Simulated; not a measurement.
# Angle-resolved view of trilayer T-MoS2, part 3 of 3

Wanted: the bands by layer, the work function or ionisation potential, and valence spectra of trilayer T-MoS2.

DFT, LDA, plane-wave PAW, default files, scalar-relativistic.

So far, work function, upper face (eV): step 3 (relaxation) 5.38.

The database entry behind the starting cell has ideal inner coordinates that were not refined, so it need not match the best structure at ambient conditions.

## (4) Layer-resolved bands, DOS and potential (continued)

Shapes are the site's partial DOS without matrix elements, which overweights lines from ligand s bands. Intensity against emission energy less the core level's binding energy, zero at the Fermi level; read off at these points; values in % of the unpolarised maximum:

| emission energy less the core level's binding energy (eV) | S K-beta | S K-beta, E along x | S K-beta, E along y | S K-beta, E along z | S L2,3 | Mo L-beta2 |
| --- | --- | --- | --- | --- | --- | --- |
| -17.0 | 0.515 | 0.501 | 0.501 | 0.542 | 1.07 | 2.61 |
| -16.0 | 0.717 | 0.697 | 0.697 | 0.757 | 2.37 | 3.91 |
| -15.0 | 1.37 | 1.34 | 1.34 | 1.43 | 11.7 | 6.89 |
| -14.0 | 3.05 | 3.01 | 3.01 | 3.12 | 42.9 | 13.8 |
| -13.0 | 3.91 | 3.30 | 3.30 | 5.14 | 96.8 | 18.1 |
| -12.0 | 2.01 | 1.79 | 1.79 | 2.45 | 13.0 | 11.5 |
| -11.0 | 1.84 | 1.79 | 1.79 | 1.95 | 2.83 | 8.04 |
| -10.0 | 2.47 | 2.45 | 2.45 | 2.50 | 1.29 | 8.25 |
| -9.0 | 3.99 | 4.02 | 4.02 | 3.94 | 0.763 | 11.1 |
| -8.0 | 8.77 | 8.96 | 8.96 | 8.36 | 0.555 | 19.0 |
| -7.0 | 35.1 | 36.4 | 36.4 | 32.4 | 1.11 | 38.6 |
| -6.0 | 78.7 | 80.7 | 80.7 | 74.7 | 2.52 | 65.1 |
| -5.0 | 86.8 | 86.3 | 86.3 | 87.9 | 4.60 | 87.0 |
| -4.0 | 99.5 | 104 | 104 | 91.5 | 6.75 | 99.7 |
| -3.0 | 90.5 | 77.1 | 77.1 | 117 | 5.81 | 81.8 |
| -2.8 | 92.0 | 77.7 | 77.7 | 121 | 5.24 | 78.8 |
| -2.0 | 75.5 | 70.5 | 70.5 | 85.4 | 2.13 | 73.7 |
| -1.0 | 43.3 | 38.5 | 38.5 | 52.5 | 1.42 | 72.1 |
| 0.0 | 18.4 | 17.1 | 17.1 | 18.6 | 0.307 | 44.4 |
| 1.0 | 4.65 | 4.30 | 4.30 | 5.07 | 0.0962 | 19.4 |

Window up to 2.5 eV. Shell moments, by row:

| element | shell | occupied states an atom | centre of occupied part (eV) | rms width of occupied part (eV) | centre up to the window's top (eV) | rms width up to the window's top (eV) |
| --- | --- | --- | --- | --- | --- | --- |
| S | 3s | 1.761 | -12.18 | 3.151 | -12 | 3.506 |
| S | 3p | 4.227 | -4.032 | 2.076 | -3.293 | 2.639 |
| Mo | 5s | 0.5151 | -10.66 | 4.485 | -9.362 | 5.655 |
| Mo | 5p* | 0.3075 | -4.604 | 3.552 | -2.807 | 4.13 |
| Mo | 4d | 5.203 | -4.257 | 3.209 | -2.293 | 3.683 |

Shapes are the site's partial DOS without matrix elements, which overweights lines from ligand s bands. Emission peaks, by row:

| line | energy (eV) | height (%) |
| --- | --- | --- |
| S K-beta | -5.4 | 87.99 |
| S K-beta | -4.1 | 100 |
| S K-beta | -2.7 | 92.34 |
| S K-beta, E along x | -5.5 | 91.76 |
| S K-beta, E along x | -4.05 | 104.2 |
| S K-beta, E along x | -2.55 | 79 |
| S K-beta, E along y | -5.5 | 91.76 |
| S K-beta, E along y | -4.05 | 104.2 |
| S K-beta, E along y | -2.55 | 79 |
| S K-beta, E along z | -4.3 | 92.49 |
| S K-beta, E along z | -2.8 | 120.9 |
| S L2,3 | -13.15 | 100 |
| Mo L-beta2 | -13.2 | 18.46 |
| Mo L-beta2 | -4.1 | 100 |

The spectra weight each projected shell by its atomic cross section (Dirac–Hartree–Slater) and angular factor, for linear light with the analyser at 0° from the polarisation. Broadening, on top of any smearing of the DOS itself: a Gaussian of 0.45 eV and a Lorentzian of 0.2 eV plus 0.03 times the binding energy (full widths), Fermi edge at 300 K. Each atom is damped by exp[−depth/(λ cos θ)], θ = 60° from the normal, λ from the universal curve. Curves are cut 10 eV under the photon energy, above any shell that the free atom's threshold puts out of reach, or at the lower edge of the window: 11.2 eV at 21.2 eV, 17.1 eV at 150 eV, 17.1 eV at 900 eV, 17.1 eV at 1486.7 eV and 17.1 eV at 9251.7 eV. A star in tables and legends marks shells that hold the states left over by the projection (1.1 % of the filled ones), a stand-in for orbitals that the files don't project on. Dipole terms alone, which is rough above 3 keV; no background, satellites or final-state effects.

Share of each shell in the spectrum's area (%), by photon energy:

| shell | 21.2 eV | 150 eV | 900 eV | 1486.7 eV | 9251.7 eV |
| --- | --- | --- | --- | --- | --- |
| S 3s | 0.0 | 27.6 | 32.5 | 41.6 | 79.9 |
| S 3p | 45.7 | 61.1 | 23.9 | 18.3 | 4.3 |
| Mo 5s | 0.0 | 0.5 | 0.9 | 1.3 | 6.4 |
| Mo 4d | 54.2 | 10.8 | 42.6 | 38.5 | 9.0 |

Regions along c: top from 20.0 to 26.3 Å, middle from 12.8 to 17.5 Å.

States with weight above 0.08 nearest the zero at K of the zone, within the window kept, -7.3 to 2.8 eV (levels that the program groups as degenerate share a row):

| E (eV) | weight, total | weight, top | weight, middle |
| --- | --- | --- | --- |
| -3.84 | 2.00 | 0.98 | 0.00 |
| -3.75 | 1.00 | 0.18 | 0.18 |
| -3.18 | 2.00 | 0.22 | 0.80 |
| -2.98 | 1.00 | 0.12 | 0.55 |
| 0.17 | 2.00 | 0.37 | 0.86 |
| 0.54 | 1.00 | 0.41 | 0.03 |
| 0.60 | 1.00 | 0.42 | 0.02 |
| 0.78 | 2.00 | 0.85 | 0.06 |
| 0.82 | 1.00 | 0.01 | 0.98 |
| 0.86 | 2.00 | 0.42 | 0.90 |

States with weight above 0.08 nearest the zero at Γ of the zone, within the window kept, -7.3 to 2.8 eV (levels that the program groups as degenerate share a row):

| E (eV) | weight, total | weight, top | weight, middle |
| --- | --- | --- | --- |
| -1.73 | 1.00 | 0.31 | 0.23 |
| -1.06 | 1.00 | 0.29 | 0.25 |
| -0.96 | 2.00 | 0.70 | 0.38 |
| -0.96 | 2.00 | 0.86 | 0.02 |
| -0.92 | 2.00 | 0.18 | 1.60 |
| -0.38 | 2.00 | 0.25 | 1.03 |
| -0.23 | 2.00 | 0.52 | 0.02 |
| -0.13 | 1.00 | 0.20 | 0.21 |
| -0.11 | 2.00 | 0.30 | 0.87 |
| 0.23 | 1.00 | 0.09 | 0.53 |

States with weight above 0.08 nearest the zero at M of the zone, within the window kept, -7.3 to 2.8 eV (levels that the program groups as degenerate share a row):

| E (eV) | weight, total | weight, top | weight, middle |
| --- | --- | --- | --- |
| -2.00 | 1.00 | 0.34 | 0.08 |
| -1.91 | 1.00 | 0.13 | 0.50 |
| -1.79 | 1.00 | 0.15 | 0.50 |
| -1.64 | 1.00 | 0.28 | 0.01 |
| -1.40 | 1.00 | 0.15 | 0.45 |
| 1.12 | 1.00 | 0.49 | 0.00 |
| 1.12 | 1.00 | 0.49 | 0.00 |
| 1.17 | 1.00 | 0.00 | 1.00 |
| 1.76 | 1.00 | 0.25 | 0.39 |
| 1.90 | 1.00 | 0.43 | 0.01 |

The largest force component on a free atom is 0.125 eV/Å. The relaxation held a dispersion term that this run leaves out, so the two needn't agree; the term doesn't enter the levels. At the Fermi level the DOS is 3.69 states/eV a cell, and on the broadened curves Mo 4d holds 53 % of the total there.

## (5) What came out

```yaml
work_function: 5.38 eV
mo_4d_centre_of_the_filled_part_above_minus_10_ev_from_the_plotted_curve_middle: -3.42 eV
```

In words: The Fermi level of trilayer T-MoS2 lies 5.38 eV below the vacuum. At 21.2 eV the valence spectrum has its highest listed peaks within 10.8 eV at 1.0 eV (Mo 4d), 2.6 eV (S 3p), 4.0 eV (Mo 4d) and 5.5 eV (S 3p). At 1486.7 eV the valence spectrum has its highest listed peaks within 13 eV at 0.9 eV (Mo 4d) and 4.0 eV (Mo 4d), and the deeper S 3s line at 13.2 eV is higher still. The shell named is the one with most of the intensity, cross sections included, not always the one with most states there. In the main run, from 1486.7 eV towards hard X-rays the S 3s share grows by 38 points, as its cross section falls more slowly with photon energy than those of the shells it gains on. The run has no spin polarisation and ends without a clear gap; magnetic or distorted states weren't searched for. This polytype is metastable: the H form is the stable one, and the T form distorts to T′ in a doubled cell. Small or evenly spaced maxima in the DOS and spectra can be ripples of the k-mesh.

Wall times of the underlying runs (MoS2, cutoff 420 eV), all on 4 threads of Arm Neoverse V1, shared host:

| run | level | atoms | k-mesh | dense mesh | wall time |
| --- | --- | --- | --- | --- | --- |
| SCF, fields at the nuclei and DOS | LDA | 3 | 10×10×10 | 14×14×14 | 6.9 s |
| relaxation of atoms | LDA+D3(BJ) | 9 | 12×12×1 | – | 26 s |
| SCF, states at listed k-points, fields at the nuclei and DOS | LDA | 9 | 12×12×1 | – | 18 s |

[Logs are printed without paths, hosts, clocks, repeated set-up lines and the standing remarks that a program may print on its own settings, such as how far it seeks lower states.]

[Hosts, paths, dates, database ids (printed as entryN), source tags and the programs' standing remarks are cut or masked in the printed files.]

[Maps of the electrostatic potential energy from the program leave out the sawtooth potential of an applied field or a dipole correction, so their vacuum need not be flat; work functions include it.]
